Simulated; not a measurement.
# Bands by layer and vacuum level of the (111) face of fcc Pb (6-atom slab), part 2 of 2

Wanted: the bands by layer, the work function or ionisation potential, and valence spectra of the (111) face of fcc Pb (6-atom slab). Spin–orbit coupling is left out of the bands unless a step names it.

DFT, PBEsol, plane-wave PAW, default files, scalar-relativistic.

So far, work function, upper face (eV): step 2 (relaxing the atoms) 3.90.

### 3. Layer-resolved bands, DOS and potential (continued)

A(k,E), top over k along the path and E. Zero: Fermi level.

Ten even steps from '_' (0.00 eV⁻¹) to '@' (1.45 eV⁻¹), each cell a mean:
```
::==--....++--..----::::::::::--::--::----::::::--..--::==::
==--__..==------==..__________..::::..__..--::::::==::::::==
....::----::..--::______________::--::__..::--====--==----..
__..::====::::==..::..........::..::::::..__....::==----____
____--==--::==::..__....::....__..::::..__..::::------::..__
__------__::--..__________________::::::::..__......::::::__
==----..::==--..__________________..----::__..______::::::==
----..::--==::..::::::......::::::::::::::::__________--==::
++--::====--..________......________..--::..__________..--**
==++++==--....::__________________..::::::::..________::----
++====--..______::::__________..::..__::::::::::::--==++++++
--::::..____________..::::::::..____..__::--------====::::--
________________..______________..________::::--::::::::..__
____________________....__....______________::::::::..______
______________________________________________....__________
____________________________________________________________
____________________________________________________________
____________________________________________________________
____________________________________________________________
....::..________________________________________............
@@##==--::..__________________________....------======++##@@
..----::..::....____________________..::::::::----======--..
```
Columns: k along the path (Å⁻¹) from 0 to 2.83; rows upwards: E (eV) from -7.7 to 3.07.

A(k,E), middle over k along the path and E. Zero: Fermi level.

Ten even steps from '0' (0.00 eV⁻¹) to '9' (1.22 eV⁻¹), each cell a mean:
```
353125323300000312253123312122
410132334100000031113532132214
111122123000000022101344534431
011322241110001122221012243300
003443431001110012110013342110
024412420000000002311011124110
423124300000000000332110002413
231132111111011111122200000463
632532100001110000122100000036
256344110000000000122110000112
442552200000000010043112233574
866300120001110001213432345337
010000002100000021001234421221
000000000122222200000211113200
000000000000100000000023320000
000000000000000000000000000000
000000000000000000000000000000
000000000000000000000000000000
000000000000000000000000000000
012210000000000000000111111110
963122000000000000012222223469
353211220000000001211123345663
```
Columns: k along the path (Å⁻¹) from 0 to 2.83; rows upwards: E (eV) from -7.7 to 3.07.

Peaks of A(k,E) at the labelled points: for each region the eleven nearest the zero at most, each over 6 % of that point's highest, and the highest may be left out; weight and spread sum the levels within three half widths or 0.3 eV, so near peaks share levels. Peaks of the spectral function, the first 40 of 68 rows:

```
point  weight on  E (eV)  A (1/eV)  weight near the peak  rms spread of levels (eV)
    K      total   -7.14     14.94                     6                      0.066
    K      total   -2.46     10.01                     3                      0.005
    K      total   -2.04     7.678                     3                      0.091
    K      total   -1.08     8.037                     3                      0.057
    K      total   -0.22     8.303                     3                      0.046
    K      total     2.3     6.999                     3                      0.105
    K      total     2.5     4.477                     3                      0.105
    K        top      -7     3.006                 0.992                      0.034
    K        top   -2.46     0.937                 0.268                      0.004
    K        top   -2.02     1.157                 0.559                      0.097
    K        top   -1.86     1.147                 0.559                      0.097
    K        top   -1.16     1.567                 0.642                       0.06
    K        top   -0.22     1.571                 0.559                      0.045
    K        top     2.3     1.377                 0.551                      0.098
    K     middle   -7.14     3.005                 0.946                      0.006
    K     middle   -2.46     2.321                 0.718                      0.005
    K     middle   -2.04     0.619                 0.198                       0.09
    K     middle   -1.08      1.47                 0.543                      0.055
    K     middle   -0.26     1.122                 0.423                      0.049
    K     middle     2.3     1.046                 0.437                      0.103
    K     middle     2.5     0.636                 0.437                      0.103
    Γ      total   -3.74     3.206                     1                          0
    Γ      total   -2.56     3.192                     1                          0
    Γ      total   -0.88       3.2                     1                          0
    Γ      total     1.1     3.204                     1                          0
    Γ      total    2.76     3.231                     1                          0
    Γ        top   -3.74     0.359                 0.111                          0
    Γ        top   -2.56     0.757                 0.238                          0
    Γ        top   -0.88     0.828                 0.259                          0
    Γ        top     1.1     0.784                 0.245                          0
    Γ        top    2.76     0.812                 0.252                          0
    Γ     middle   -3.74     0.689                 0.216                          0
    Γ     middle   -2.56      0.26                  0.08                          0
    Γ     middle   -0.88     0.473                 0.148                          0
    Γ     middle     1.1     0.463                 0.145                          0
    Γ     middle    2.76     0.185                 0.057                          0
    M      total   -2.96     4.697                     2                      0.068
    M      total   -2.88     4.732                     2                      0.068
    M      total    -2.4     4.091                     2                      0.104
    M      total   -2.22     3.952                     2                      0.104
```

The DOS has structure finer than the step of the table below, so its rows give means over 1 eV, whole bins alone (the curve runs from -19.1 to 2.83 eV). Peaks (eV: height): total -16.9: 139; Pb 6p -2.3: 4.84, -0.4: 3.56, 1.4: 4.38, 2.7: 6.21; Pb 6s -7.8: 3.85, -6.9: 4.55, -1.8: 0.656; Pb 5d -16.9: 138.

DOS against E, zero at the Fermi level; means over each step; values in states/eV/cell:

```
E (eV)    total    Pb 6p   Pb 6s    Pb 5d
   -18  0.00127        0       0  0.00127
   -17     59.3    0.121  0.0400     59.1
   -16    0.731   7.3e-4  9.4e-5    0.730
   -15        0        0       0        0
   -14        0        0       0        0
   -13        0        0       0        0
   -12   0.0772  0.00897  0.0682        0
   -11    0.973    0.255   0.715  0.00120
   -10     1.47    0.461    1.00  0.00526
    -9     2.31    0.622    1.66   0.0131
    -8     3.61    0.584    2.99   0.0237
    -7     3.53    0.251    3.26   0.0128
    -6   0.0269   5.0e-4  0.0263        0
    -5        0        0       0        0
    -4    0.470    0.443  0.0168  0.00103
    -3     2.41     2.23   0.138  0.00995
    -2     4.40     3.86   0.450   0.0189
    -1     2.91     2.43   0.416   0.0117
     0     3.25     2.85   0.316   0.0152
     1     3.90     3.42   0.328   0.0153
     2     4.25     3.85   0.164   0.0125
```

Simulated valence spectra by photon energy, shown to 13 eV, since a deeper line would dwarf them at some energies; the 100 % can be that line's tail at the edge; this run's widths, added to any smearing of the DOS itself: Gaussian 0.1 eV, Lorentzian 0.05 eV plus 0.08 an eV of depth. Intensity against binding energy, zero at the Fermi level; values in % of the maximum within 13 eV:

```
binding energy (eV)  21.2 eV  60 eV  1486.7 eV  9251.7 eV
                 -1     1.34   5.10       5.64       3.86
                  0     39.2   10.4       23.2       31.0
                  1     69.6   15.3       37.8       53.3
                  2     98.1   19.3       51.2       73.7
                  3     51.0   14.1       30.2       39.2
                  4     11.7   10.8       15.1       14.4
                  5     3.03   11.6       14.1       11.4
                  6     5.17   14.1       21.2       21.8
                  7     27.2   20.6       63.7       96.7
                  8     31.4   25.5       67.1       96.2
                  9     23.9   29.2       55.3       67.8
                 10     17.2   35.6       52.9       53.9
                 11     8.81   46.5       56.8       46.0
                 12        -   65.7       68.4       41.5
```

Maxima picked by a test of local sharpness, so broad peaks and shoulders can be missing; peaks within 0.45 eV of a curve's cut are left out. Valence peaks, by row:

```
photon energy (eV)  binding energy (eV)  height (% of the maximum within 13 eV)  main shell  its share (%)
              21.2                 7.85                                   31.86       Pb 6s          61.48
              21.2                  2.2                                     100       Pb 6p          97.01
              21.2                  1.9                                   98.57       Pb 6p          96.16
              21.2                 1.15                                   78.69       Pb 6p          95.32
              21.2                 0.35                                   85.46       Pb 6p           95.7
                60                16.85                                    3065       Pb 5d          99.99
                60                  2.2                                   19.32       Pb 6p          49.18
                60                 1.15                                   16.29       Pb 5d           49.8
                60                 0.35                                   16.67       Pb 6p          51.37
              1487                16.85                                    3022       Pb 5d          99.96
              1487                  7.8                                   68.17       Pb 6s          62.77
              1487                  2.2                                   51.48       Pb 6p           68.9
              1487                  1.9                                   51.66       Pb 6p          66.36
              1487                  1.2                                   43.31       Pb 6p          61.83
              1487                 0.35                                   45.12       Pb 6p          65.26
              9252                16.85                                    1602       Pb 5d          99.88
              9252                  2.2                                   73.81       Pb 6p          76.32
              9252                  1.9                                   74.85       Pb 6p          72.52
              9252                  1.2                                   62.93       Pb 6p          67.32
              9252                 0.35                                   65.96       Pb 6p          70.58
```

The planar mean, electrostatic potential oscillates, so the rows of the table below give means over windows of 2.87 Å about each position, cut where the curve ends. Its maxima inside the range that stand out by 2 % of the span (Å: eV): 8.4: 0.876, 11.2: 1.42, 14.1: 1.33, 17.1: 1.42, 19.9: 0.876. Its minima: 7.1: -11.7, 9.9: -11.7, 12.7: -11.8, 15.6: -11.8, 18.4: -11.7, 21.2: -11.7.

From the Fermi level. Table of planar mean, electrostatic potential by z; means over each step:

z (Å), planar mean, electrostatic potential (eV) and a bar from the least value:
```
     1.44        3.9 ##############################
     4.30        3.6 #############################
     7.17       -5.3 
    10.04       -5.3 
    12.91       -5.4 
    15.78       -5.3 
    18.65       -5.4 
    21.52       -5.0 #
    24.39        3.8 ##############################
    27.26        3.9 ##############################
```

Recipe: projected DOS times atomic cross section and asymmetry factor (unpolarised light, 60° from the beam), occupied states only, Fermi edge at 300 K, a Lorentzian width of 0.05 eV growing by 0.08 eV per eV of binding energy, and a resolution of 0.1 eV. Each atom is damped by exp[−depth/(λ cos θ)], θ = 0° from the normal, λ from the universal curve. Curves are cut 10 eV under the photon energy, above any shell that the free atom's threshold puts out of reach, or at the lower edge of the window: 11.2 eV at 21.2 eV, 19.1 eV at 60 eV, 19.1 eV at 1486.7 eV and 19.1 eV at 9251.7 eV. Matrix elements of the solid and inelastic losses aren't modelled, nor non-dipole terms, which matter above 3 keV.

How the area divides among the shells (%):

```
shell  21.2 eV  60 eV  1486.7 eV  9251.7 eV
Pb 6s     20.1    0.1        2.4        8.0
Pb 6p     79.9    0.5        1.6        4.4
Pb 5d      0.0   99.4       95.9       87.6
```

Regions along c: top from 19.8 to 25.2 Å, middle from 12.8 to 15.5 Å. The middle region lies between layers and holds no atom.

States with weight above 0.08 nearest the zero at K of the zone, within the window kept, -8.0 to 3.1 eV (levels that the program groups as degenerate share a row):

```
E (eV)  weight, total  weight, top  weight, middle
 -2.47           2.00         0.19            0.35
 -2.46           1.00         0.08            0.37
 -2.04           2.00         0.28            0.14
 -1.84           1.00         0.28            0.06
 -1.18           1.00         0.33            0.16
 -1.06           2.00         0.31            0.38
 -0.30           1.00         0.17            0.22
 -0.21           2.00         0.39            0.20
  2.29           2.00         0.40            0.30
  2.51           1.00         0.15            0.14
```

States with weight above 0.08 nearest the zero at Γ of the zone, within the window kept, -8.0 to 3.1 eV (levels that the program groups as degenerate share a row):

```
E (eV)  weight, total  weight, top  weight, middle
 -3.75           1.00         0.11            0.22
 -2.55           1.00         0.24            0.08
 -0.87           1.00         0.26            0.15
  1.09           1.00         0.24            0.14
  2.75           1.00         0.25            0.06
```

States with weight above 0.08 nearest the zero at M of the zone, within the window kept, -8.0 to 3.1 eV (levels that the program groups as degenerate share a row):

```
E (eV)  weight, total  weight, top  weight, middle
 -2.99           1.00         0.08            0.20
 -2.86           1.00         0.29            0.18
 -2.41           1.00         0.14            0.09
 -2.20           1.00         0.22            0.17
  0.70           1.00         0.16            0.21
  0.87           1.00         0.15            0.14
  1.65           1.00         0.14            0.16
  1.80           1.00         0.27            0.12
  2.16           1.00         0.07            0.25
  2.48           1.00         0.17            0.03
```

The largest force component on a free atom is 0.028 eV/Å, so the atoms are at rest for these settings too. At the Fermi level the DOS is 3.26 states/eV a cell, and on the broadened curves Pb 6p holds 89 % of the total there.

### 4. Results

```yaml
work_function: 3.90 eV
```

The Fermi level of the (111) face of fcc Pb (6-atom slab) lies 3.90 eV below the vacuum. These regions are too coarse for a count of the upper face's surface states. At 21.2 eV the valence spectrum has its highest listed peaks within 10.8 eV at 0.3 eV (Pb 6p), 1.1 eV (Pb 6p), 1.9 eV (Pb 6p), 2.2 eV (Pb 6p) and 7.8 eV (Pb 6s). At 1486.7 eV the valence spectrum has its highest listed peaks within 13 eV at 0.3 eV (Pb 6p), 1.2 eV (Pb 6p), 1.9 eV (Pb 6p), 2.2 eV (Pb 6p) and 7.8 eV (Pb 6s), and the deeper Pb 5d line at 16.9 eV is higher still (without the spin–orbit splitting that a measurement shows). The shell named is the one with most of the intensity, cross sections included, not always the one with most states there. Semilocal functionals put filled localised shells such as Pb 5d too near the top of the filled states. Small or evenly spaced maxima in the DOS and spectra can be ripples of the k-mesh or the slab's few quantum-well levels. Spin–orbit coupling is left out, which matters for the heavy atoms here.

Run times and hardware (PBEsol, Pb, 6 atoms, k-mesh 12×12×1, cutoff 420 eV), all on 4 threads of Arm Neoverse V1, shared host:

| run | wall time |
| --- | --- |
| relaxation of atoms | 11 s |
| SCF, states at listed k-points, fields at the nuclei and DOS | 17 s |

[Logs are printed without paths, hosts, clocks, repeated set-up lines and the standing remarks that a program may print on its own settings, such as how far it seeks lower states.]

[Hosts, paths, dates, database ids (printed as entryN), source tags and the programs' standing remarks are cut or masked in the printed files.]

[Maps of the electrostatic potential energy from the program leave out the sawtooth potential of an applied field or a dipole correction, so their vacuum need not be flat; work functions include it.]
